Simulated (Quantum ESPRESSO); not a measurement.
## Near-edge structure at the O K edge of LiTiO2 (R-3m)

Aim: the near-edge shape at the O K edge of LiTiO2 (R-3m), and what the core hole does to it.

Main program and level: Quantum ESPRESSO 7.5; X-ray absorption near-edge structure, plane-wave PAW LDA+U, one-electron final states by a Lanczos continued fraction.

### 1. The starting structure

Symmetry: R-3m, No. 166, trigonal system. The conventional cell has a = 2.916 Å, b = 2.916 Å, c = 15.035 Å, α = 90.00°, β = 90.00°, γ = 120.00°. Ti has 6 O at 2.06 Å nearest. Nearest to O lie 3 Ti at 2.06 Å and 3 Li at 2.14 Å. Li has 6 O at 2.14 Å nearest. Farther neighbours and most contacts between anions are not listed.

### 2. Ground state of the crystal

The ground state comes first: it tells whether the system has a gap, which decides how the excited electron is treated.

The PAW data sets are made with ld1.x, with reconstruction data.

The input, scf.in:

```
&control
   calculation='scf', prefix='x', pseudo_dir='../pp', outdir='tmp', tprnfor=.true.
/
&system
   ibrav=0, nat=4, ntyp=4, nbnd=18
   ecutwfc=52, ecutrho=560
   occupations='smearing', smearing='mv', degauss=0.015
/
&electrons
   conv_thr=4.0e-08, electron_maxstep=120
   mixing_beta=0.3, mixing_mode='local-TF'
/
ATOMIC_SPECIES
Ti 1.0 Ti.lda-spn-kjpaw.UPF
O3 1.0 O.lda-n-kjpaw.UPF
O 1.0 O.lda-n-kjpaw.UPF
Li 1.0 Li.lda-sl-kjpaw.UPF
CELL_PARAMETERS angstrom
  1.45821599 0.84190139 5.01178884
  -1.45821599 0.84190139 5.01178884
  0.00000000 -1.68380279 5.01178884
ATOMIC_POSITIONS crystal
Ti   0.00000000 0.00000000 0.00000000
O3   0.74599000 0.74599000 0.74599000
O    0.25401000 0.25401000 0.25401000
Li   0.50000000 0.50000000 0.50000000
K_POINTS automatic
11 11 11 0 0 0
HUBBARD (ortho-atomic)
U Ti-3d 3
```

Started as:

```console
OMP_NUM_THREADS=1 mpirun --oversubscribe --bind-to none -np 4 pw.x -nk 4 -in scf.in > scf.out
```

Log:

```text
     [... banner and references ...]
using ibrav=0 with symmetry is DISCOURAGED, use correct ibrav instead

     G-vector sticks info
     --------------------

     Using Slab Decomposition

     bravais-lattice index     =            0
     lattice parameter (alat)  =       9.9911  a.u.
     unit-cell volume          =     249.1287 (a.u.)^3
     number of atoms/cell      =            4
     number of atomic types    =            4
     number of electrons       =        27.00
     number of Kohn-Sham states=           18
     kinetic-energy cutoff     =      52.0000  Ry
     charge density cutoff     =     560.0000  Ry
     scf convergence threshold =      4.0E-08
     mixing beta               =       0.3000
     number of iterations used =            8  local-TF  mixing
     Exchange-correlation= SLA  PZ   NOGX NOGC
                           (   1   1   0   0   0   0   0)
     Hubbard projectors: ortho-atomic
     Hubbard parameters of DFT+U (Dudarev formulation) in eV:
     U(Ti-3d) =  3.0000

     Internal variables: lda_plus_u =T, lda_plus_u_kind = 0

     Internal variables: orbital_resolved =F, hub_pot_fix =F, apply_U = F

     celldm(1)=   9.991134  celldm(2)=   0.000000  celldm(3)=   0.000000
     celldm(4)=   0.000000  celldm(5)=   0.000000  celldm(6)=   0.000000

     crystal axes: (cart. coord. in units of alat)
               a(1) = (   0.275807   0.159237   0.947931 )
               a(2) = (  -0.275807   0.159237   0.947931 )
               a(3) = (   0.000000  -0.318475   0.947931 )

     reciprocal axes: (cart. coord. in units 2 pi/alat)
               b(1) = (  1.812859  1.046655  0.351643 )
               b(2) = ( -1.812859  1.046655  0.351643 )
               b(3) = (  0.000000 -2.093309  0.351643 )

     PseudoPot. #1 for Ti:     Pseudo is Projector augmented-wave + core cor, Zval = 12.0

     ../pp/O.lda-n-kjpaw.UPF
     Pseudo is Projector augmented-wave + core cor, Zval =  6.0
     Shape of augmentation charge: PSQ
     Using radial grid of 1095 points,  4 beta functions with:
                l(1) =   0
                l(2) =   0
                l(3) =   1
                l(4) =   1
     Q(r) pseudized with 0 coefficients

     ../pp/O.lda-n-kjpaw.UPF
     Pseudo is Projector augmented-wave + core cor, Zval =  6.0
     Shape of augmentation charge: PSQ
     Using radial grid of 1095 points,  4 beta functions with:
                l(1) =   0
                l(2) =   0
                l(3) =   1
                l(4) =   1
     Q(r) pseudized with 0 coefficients

     PseudoPot. #4 for Li:     Pseudo is Projector augmented-wave, Zval =  3.0

     atomic species   valence    mass     pseudopotential
     Ti               12.00     1.00000     Ti( 1.00)
     O3                6.00     1.00000     O ( 1.00)
     O                 6.00     1.00000     O ( 1.00)
     Li                3.00     1.00000     Li( 1.00)

      6 Sym. Ops. (no inversion) found

   Cartesian axes

     site n.     atom                  positions (alat units)
         1        Ti     tau(   1) = (   0.0000000   0.0000000   0.0000000  )
         2        O3     tau(   2) = (  -0.0000000  -0.0000000   2.1214417  )
         3        O      tau(   3) = (   0.0000000  -0.0000000   0.7223521  )
         4        Li     tau(   4) = (   0.0000000  -0.0000000   1.4218969  )

     number of k points=   146  Marzari-Vanderbilt smearing, width (Ry)=  0.0150

     Number of k-points >= 100: set verbosity='high' to print them.

     Dense  grid:    55709 G-vectors     FFT dimensions: (  75,  75,  75)

     Smooth grid:    12607 G-vectors     FFT dimensions: (  45,  45,  45)

     Initial potential from superposition of free atoms

     starting charge      26.9941, renormalised to      27.0000

     STARTING HUBBARD OCCUPATIONS:

     =================== HUBBARD OCCUPATIONS ===================
     ------------------------ ATOM    1 ------------------------
[...]
=================== HUBBARD OCCUPATIONS ===================
     ------------------------ ATOM    1 ------------------------
     Tr[ns(  1)] =   1.79766
     eigenvalues:
[...]
eigenvectors (columns):
[...]
occupation matrix ns (before diag.):
[...]
Number of occupied Hubbard levels =    1.7977

     total energy              =    -276.48891623 Ry
     estimated scf accuracy    <       1.24350146 Ry

     iteration #  2     ecut=    52.00 Ry     beta= 0.30
     Davidson diagonalization with overlap
     ethr =  4.61E-03,  avg # of iterations =  2.0

     total energy              =    -276.40848375 Ry
     estimated scf accuracy    <       0.45660839 Ry

     iteration #  3     ecut=    52.00 Ry     beta= 0.30
     Davidson diagonalization with overlap
     ethr =  1.69E-03,  avg # of iterations =  2.1

     total energy              =    -276.52035001 Ry
     estimated scf accuracy    <       0.01705056 Ry

     iteration #  4     ecut=    52.00 Ry     beta= 0.30
     Davidson diagonalization with overlap
     c_bands:  5 eigenvalues not converged
     c_bands:  1 eigenvalues not converged
     ethr =  6.32E-05,  avg # of iterations = 13.3

     total energy              =    -276.55629716 Ry
     estimated scf accuracy    <       0.02310590 Ry

     iteration #  5     ecut=    52.00 Ry     beta= 0.30
     Davidson diagonalization with overlap
     ethr =  6.32E-05,  avg # of iterations =  6.5

     total energy              =    -276.55543582 Ry
     estimated scf accuracy    <       0.04688483 Ry

[...]
c_bands:  2 eigenvalues not converged
     c_bands:  5 eigenvalues not converged
     c_bands:  5 eigenvalues not converged
[...]
total energy              =    -276.57460657 Ry
[...]
iteration # 19     ecut=    52.00 Ry     beta= 0.30
     Davidson diagonalization with overlap
[...]
c_bands:  4 eigenvalues not converged
     ethr =  2.27E-10,  avg # of iterations = 18.1

     total energy              =    -276.57460689 Ry
     estimated scf accuracy    <       0.00000004 Ry

     iteration # 20     ecut=    52.00 Ry     beta= 0.30
     Davidson diagonalization with overlap
     c_bands:  3 eigenvalues not converged
     c_bands:  1 eigenvalues not converged
     ethr =  1.51E-10,  avg # of iterations =  7.6

     total energy              =    -276.57460692 Ry
     estimated scf accuracy    <       0.00000006 Ry

     iteration # 21     ecut=    52.00 Ry     beta= 0.30
     Davidson diagonalization with overlap
     ethr =  1.51E-10,  avg # of iterations =  2.2

     End of self-consistent calculation

     =================== HUBBARD OCCUPATIONS ===================
     ------------------------ ATOM    1 ------------------------
     Tr[ns(  1)] =   2.50064
     eigenvalues:
[...]
eigenvectors (columns):
[...]
occupation matrix ns (before diag.):
[...]
0.000  0.000  0.253  0.018 -0.000
       0.000 -0.000  0.018  0.248 -0.000
       0.000  0.018 -0.000 -0.000  0.248

     Number of occupied Hubbard levels =    2.5006

     Number of k-points >= 100: set verbosity='high' to print the bands.

     the Fermi energy is    11.4935 ev

!    total energy              =    -276.57460690 Ry
     total all-electron energy =     -2018.349292 Ry
     estimated scf accuracy    <       0.00000003 Ry
     smearing contrib. (-TS)   =      -0.00053447 Ry
     internal energy E=F+TS    =    -276.57407243 Ry

     The total energy is F=E-TS. E is the sum of the following terms:
     one-electron contribution =     -73.65856172 Ry
     hartree contribution      =      49.75369565 Ry
     xc contribution           =     -36.63233238 Ry
     ewald contribution        =    -137.03684603 Ry
     Hubbard energy            =       0.20644804 Ry
     one-center paw contrib.   =     -79.20647598 Ry

     convergence has been achieved in  21 iterations

     Forces acting on atoms (cartesian axes, Ry/au):

     atom    1 type  1   force =    -0.00000000   -0.00000000   -0.00000225
     atom    2 type  2   force =    -0.00000000    0.00000000   -0.01555225
     atom    3 type  3   force =     0.00000000   -0.00000000    0.01554690
     atom    4 type  4   force =     0.00000000   -0.00000000    0.00000760

     Total force =     0.021990     Total SCF correction =     0.000098

     XML data file, charge density, pseudopotentials, collected wavefunctions

=------------------------------------------------------------------------------=
   JOB DONE.
=------------------------------------------------------------------------------=
```

Run time: 3.3 min. Hardware: 4 MPI ranks of Arm Neoverse V2, shared host; peak memory 0.15 GiB.

Absorbing atoms carry a label of their own (element plus a letter or digit), as the spectrum program needs them as separate species.

The mesh shows no gap, so the system is treated as a metal and the core electron is put at the Fermi level (neutral cell).

### 3. Spectrum without a core hole, O atom 2

Without a hole the spectrum is the empty density of states of the right symmetry on the absorber, weighted by matrix elements. It needs only the small cell and serves as the baseline.

The absorber has 3 Ti at 2.06 Å and 3 Li at 2.14 Å (distorted octahedral, site symmetry 3m).

The input, xspectra.in:

```
&input_xspectra
   calculation='xanes_dipole', edge='K'
   prefix='x', outdir='tmp', xiabs=2, xe0=11.4935
   xonly_plot=.false., x_save_file='xanes.sav'
   xniter=3000, xcheck_conv=20, xerror=0.005
   xcoordcrys=.false., xepsilon(1)=1, xepsilon(2)=0, xepsilon(3)=0
/
&plot
   xnepoint=413, xemin=-10, xemax=45, terminator=.true., cut_occ_states=.true.
   xgamma=0.4
/
&pseudos
   filecore='../O.wfc'
/
&cut_occ
   cut_desmooth=0.1, cut_stepl=0.05, cut_stepu=0.05, cut_ierror=1e-5
/
12 12 12 0 0 0
```

Started as:

```console
OMP_NUM_THREADS=1 mpirun --oversubscribe --bind-to none -np 4 xspectra.x -nk 4 -in xspectra.in > xspectra.out
```

Log:

```text
     [... banner and references ...]
Reading input_file

     calculation: xanes_dipole

     xepsilon  [cartesian coordinates]:   1.000000   0.000000   0.000000

     xonly_plot: FALSE
        => complete calculation: Lanczos + spectrum plot

     filecore (core-wavefunction file): ../O.wfc

     main plot parameters:
        cut_occ_states: TRUE
        gamma_mode:  constant
        -> using xgamma [eV]:  0.40
        xemin [eV]: -10.00
        xemax [eV]:  45.00
        xnepoint:  413
        xe0 [eV]:  11.493500 (energy zero read in input file)

[...]
Results of STEP 1 successfully written in x_save_file
     x_save_file name:
     ->  xanes.sav
     x_save_file version:  2

     ... End STEP 1 ...

     ... Begin STEP 2 ...

     The spectrum is calculated using the following parameters:
        xe0 [eV]:   11.4935
        the occupied states are elimintate from the spectrum
        xemin [eV]: -10.00
        xemax [eV]:  45.00
        xnepoint:  413
        constant broadening parameter [eV]:    0.400
        Core level energy [eV]:  -543.1
         (from electron binding energy of neutral atoms in X-ray data booklet)

     Cross-section successfully written in xanes.dat

     ... End STEP 2 ...

                                END JOB XSpectra
```

Run time: 8 min. Hardware: 4 MPI ranks; peak memory 0.19 GiB.

The O K spectrum, O atom 2, no core hole (energy from the energy zero of the input (xe0, at the border of filled and empty states); intensity scaled to a mean of 1 over the first 20 eV; the points at xe0, where the cut of filled states can leave a spike, are interpolated; polarised curves are means over the symmetry-equivalent atoms):

| E (eV) | isotropic | ε ⊥ c | ε ∥ c |
| --- | --- | --- | --- |
| -2.0 | 0.07 | 0.07 | 0.07 |
| -1.5 | 0.09 | 0.09 | 0.10 |
| -1.0 | 0.14 | 0.13 | 0.15 |
| -0.5 | 0.26 | 0.25 | 0.28 |
| 0.0 | 0.61 | 0.57 | 0.69 |
| 0.5 | 0.93 | 0.83 | 1.14 |
| 1.0 | 1.01 | 0.91 | 1.23 |
| 1.5 | 0.93 | 0.97 | 0.85 |
| 2.0 | 0.82 | 0.95 | 0.56 |
| 2.5 | 0.96 | 1.10 | 0.69 |
| 3.0 | 1.80 | 2.05 | 1.31 |
| 3.5 | 1.57 | 1.59 | 1.52 |
| 4.0 | 0.71 | 0.70 | 0.74 |
| 4.5 | 0.49 | 0.49 | 0.47 |
| 5.0 | 0.52 | 0.54 | 0.47 |
| 5.5 | 0.65 | 0.67 | 0.62 |
| 6.0 | 0.83 | 0.79 | 0.90 |
| 6.5 | 0.99 | 0.89 | 1.19 |
| 7.0 | 1.19 | 1.01 | 1.54 |
| 7.5 | 1.28 | 1.09 | 1.65 |
| 8.0 | 1.26 | 1.16 | 1.45 |
| 8.5 | 1.47 | 1.45 | 1.52 |
| 9.0 | 1.77 | 1.78 | 1.74 |
| 9.5 | 2.04 | 1.98 | 2.15 |
| 10.0 | 1.83 | 1.66 | 2.17 |
| 10.5 | 1.42 | 1.46 | 1.34 |
| 11.0 | 1.31 | 1.47 | 0.98 |
| 11.5 | 1.25 | 1.37 | 1.01 |
| 12.0 | 1.81 | 1.89 | 1.66 |
| 12.5 | 1.77 | 1.75 | 1.81 |
| 13.0 | 1.40 | 1.37 | 1.45 |
| 13.5 | 1.08 | 1.05 | 1.13 |
| 14.0 | 0.78 | 0.70 | 0.93 |
| 14.5 | 0.55 | 0.50 | 0.65 |
| 15.0 | 0.50 | 0.52 | 0.45 |
| 15.5 | 0.51 | 0.56 | 0.40 |
| 16.0 | 0.62 | 0.68 | 0.49 |
| 16.5 | 0.60 | 0.65 | 0.51 |
| 17.0 | 0.47 | 0.53 | 0.37 |
| 17.5 | 0.55 | 0.67 | 0.32 |
| 18.0 | 0.58 | 0.71 | 0.34 |
| 18.5 | 0.49 | 0.57 | 0.35 |
| 19.0 | 0.41 | 0.44 | 0.35 |
| 19.5 | 0.36 | 0.37 | 0.35 |
| 20.0 | 0.30 | 0.30 | 0.30 |
| 20.5 | 0.27 | 0.27 | 0.27 |
| 21.0 | 0.26 | 0.25 | 0.26 |
| 21.5 | 0.33 | 0.33 | 0.32 |
| 22.0 | 0.39 | 0.43 | 0.31 |
| 22.5 | 0.42 | 0.46 | 0.35 |
| 23.0 | 0.47 | 0.49 | 0.43 |
| 23.5 | 0.49 | 0.50 | 0.47 |
| 24.0 | 0.49 | 0.48 | 0.51 |
| 24.5 | 0.45 | 0.42 | 0.52 |
| 25.0 | 0.43 | 0.38 | 0.53 |
| 25.5 | 0.40 | 0.33 | 0.54 |
| 26.0 | 0.43 | 0.33 | 0.64 |
| 26.5 | 0.53 | 0.40 | 0.80 |
| 27.0 | 0.64 | 0.43 | 1.06 |
| 27.5 | 0.73 | 0.50 | 1.18 |
| 28.0 | 0.81 | 0.62 | 1.20 |
| 28.5 | 0.93 | 0.75 | 1.28 |
| 29.0 | 0.93 | 0.81 | 1.18 |
| 29.5 | 0.89 | 0.82 | 1.02 |
| 30.0 | 0.82 | 0.81 | 0.84 |
| 30.5 | 0.88 | 0.90 | 0.85 |
| 31.0 | 1.04 | 1.12 | 0.88 |
| 31.5 | 1.21 | 1.41 | 0.82 |
| 32.0 | 1.40 | 1.72 | 0.77 |

Main maxima below 24 eV (height): 0.9 eV (1.02), 3.2 eV (1.95), 9.6 eV (2.06), 12.2 eV (1.93), 16.3 eV (0.65) and 17.9 eV (0.59). A K edge sees empty p states; the first features are O p mixed into the empty d states of the Ti neighbours, and the broad ones above probably into the cations' higher empty bands.

### 4. Another broadening

The final state's lifetime shortens with energy, so measured features broaden above the edge; the saved Lanczos coefficients are redrawn with a width that grows.

The input, xspectra_plot.in:

```
&input_xspectra
   calculation='xanes_dipole', edge='K'
   prefix='x', outdir='tmp', xiabs=2, xe0=11.4935
   xonly_plot=.true., x_save_file='xanes.sav'
   xniter=3000, xcheck_conv=20, xerror=0.005
   xcoordcrys=.false., xepsilon(1)=1, xepsilon(2)=0, xepsilon(3)=0
/
&plot
   xnepoint=413, xemin=-10, xemax=45, terminator=.true., cut_occ_states=.true.
   gamma_mode='variable', gamma_energy(1)=4, gamma_energy(2)=25, gamma_value(1)=0.3, gamma_value(2)=2.5
/
&pseudos
   filecore='../O.wfc'
/
&cut_occ
   cut_desmooth=0.1, cut_stepl=0.05, cut_stepu=0.05, cut_ierror=1e-5
/
12 12 12 0 0 0
```

Started as:

```console
OMP_NUM_THREADS=1 xspectra.x -in xspectra_plot.in > xspectra_plot.out
```

Log:

```text
     [... banner and references ...]
Reading input_file
     -------------------------------------------------------------------------

     calculation: xanes_dipole

     xonly_plot: TRUE
        => only the spectrum plot

     main plot parameters:
        cut_occ_states: TRUE
        gamma_mode:  variable
        -> first, constant up to point ( 4.00, 0.30) [eV]
        -> then, linear up to point (25.00, 2.50) [eV]
        -> finally, constant up to xemax
        xemin [eV]: -10.00
        xemax [eV]:  45.00
        xnepoint:  413
[...]
xemin [eV]: -10.00
        xemax [eV]:  45.00
        xnepoint:  413
        energy-dependent broadening parameter:
         -> first, constant up to point ( 4.00, 0.30) [eV]
         -> then, linear up to point (25.00, 2.50) [eV]
         -> finally, constant up to xemax
        Core level energy [eV]:  -543.1
         (from electron binding energy of neutral atoms in X-ray data booklet)

     Cross-section successfully written in xanes.dat

     -------------------------------------------------------------------------
                                END JOB XSpectra
     -------------------------------------------------------------------------
[key lines of the parts left out:]
Fermi level [eV]:  11.8558
```

It took 33 s on 1 MPI rank; peak memory 0.16 GiB.

With a Lorentzian half width 0.3 eV up to 4 eV, rising linearly to 2.5 eV at 25 eV, the maxima are 0.9 eV (1.08), 3.2 eV (2.29), 9.5 eV (1.68) and 12.0 eV (1.40).

### 5. Supercell without a hole, the energy reference

The photon energy needs a difference of total energies, so the cell and mesh of the coming hole run are first run without a hole.

The input, scf.in:

```
&control
   calculation='scf', prefix='x', pseudo_dir='../pp', outdir='tmp', tprnfor=.true.
/
&system
   ibrav=0, nat=16, ntyp=3, nbnd=66
   ecutwfc=52, ecutrho=560
   occupations='smearing', smearing='mv', degauss=0.015
/
&electrons
   conv_thr=1.6e-07, electron_maxstep=120
   mixing_beta=0.3, mixing_mode='local-TF'
/
ATOMIC_SPECIES
Ti 1.0 Ti.lda-spn-kjpaw.UPF
O 1.0 O.lda-n-kjpaw.UPF
Li 1.0 Li.lda-sl-kjpaw.UPF
CELL_PARAMETERS angstrom
  -2.91643198 5.05140837 0.00000000
  2.91643198 5.05140837 0.00000000
  0.00000000 -3.36760558 -5.01178884
ATOMIC_POSITIONS crystal
Ti   0.00000000 0.00000000 0.00000000
Ti   0.50000000 0.00000000 0.00000000
Ti   0.00000000 0.50000000 0.00000000
Ti   0.50000000 0.50000000 0.00000000
O    0.25401000 0.25401000 0.76203000
O    0.75401000 0.25401000 0.76203000
O    0.25401000 0.75401000 0.76203000
O    0.75401000 0.75401000 0.76203000
O    0.74599000 0.74599000 0.23797000
O    0.24599000 0.74599000 0.23797000
O    0.74599000 0.24599000 0.23797000
O    0.24599000 0.24599000 0.23797000
Li   0.50000000 0.50000000 0.50000000
Li   0.00000000 0.50000000 0.50000000
Li   0.50000000 0.00000000 0.50000000
Li   0.00000000 0.00000000 0.50000000
K_POINTS automatic
5 5 5 0 0 0
HUBBARD (ortho-atomic)
U Ti-3d 3
```

Started as:

```console
OMP_NUM_THREADS=1 mpirun --oversubscribe --bind-to none -np 4 pw.x -nk 4 -in scf.in > scf.out
```

Log:

```text
     [... banner and references ...]
[banner, memory and clock lines left out]
Found identity + ( -0.5000  0.0000  0.0000) symmetry
     This is a supercell, fractional translations are disabled
     using ibrav=0 with symmetry is DISCOURAGED, use correct ibrav instead

     G-vector sticks info

     bravais-lattice index     =            0
     lattice parameter (alat)  =      11.0225  a.u.
     unit-cell volume          =     996.5147 (a.u.)^3
[...]
atom    1 type  1   force =     0.00000000    0.00000000   -0.00000000
     atom    2 type  1   force =    -0.00000000   -0.00000000    0.00000000
     atom    3 type  1   force =    -0.00000000   -0.00000000    0.00000000
[...]
atom   15 type  3   force =    -0.00000000    0.00000000   -0.00000000
     atom   16 type  3   force =    -0.00000000    0.00000000   -0.00000000

     Total force =     0.043660     Total SCF correction =     0.000182

     XML data file, charge density, pseudopotentials, collected wavefunctions
[key lines of the parts left out:]
!    total energy              =   -1106.29916353 Ry
the Fermi energy is    11.4982 ev
convergence has been achieved in  24 iterations
```

The job ended after 6.2 min (4 MPI ranks; peak memory 0.42 GiB; 25 min of CPU time).

Reference energy: -109844.174 eV with the cores included.

(Part 1 of 4 ends here.)

[Banner, clock and machine lines of the logs are left out without a mark of their own.]

[Logs are printed without paths, hosts, clocks, repeated set-up lines and the standing remarks that a program may print on its own settings, such as how far it seeks lower states.]

[Hosts, paths, dates, database ids (printed as entryN), source tags and the programs' standing remarks are cut or masked in the printed files.]

[Lists of maxima count a maximum above −3 eV only where it reaches 4 % of the highest in the window and stands out from its surroundings by 2 % of it (1.5 % where it reaches 55 %); shoulders and weaker maxima are passed over, and of the rest the first, up to two pre-edge ones and the few strongest are named.]
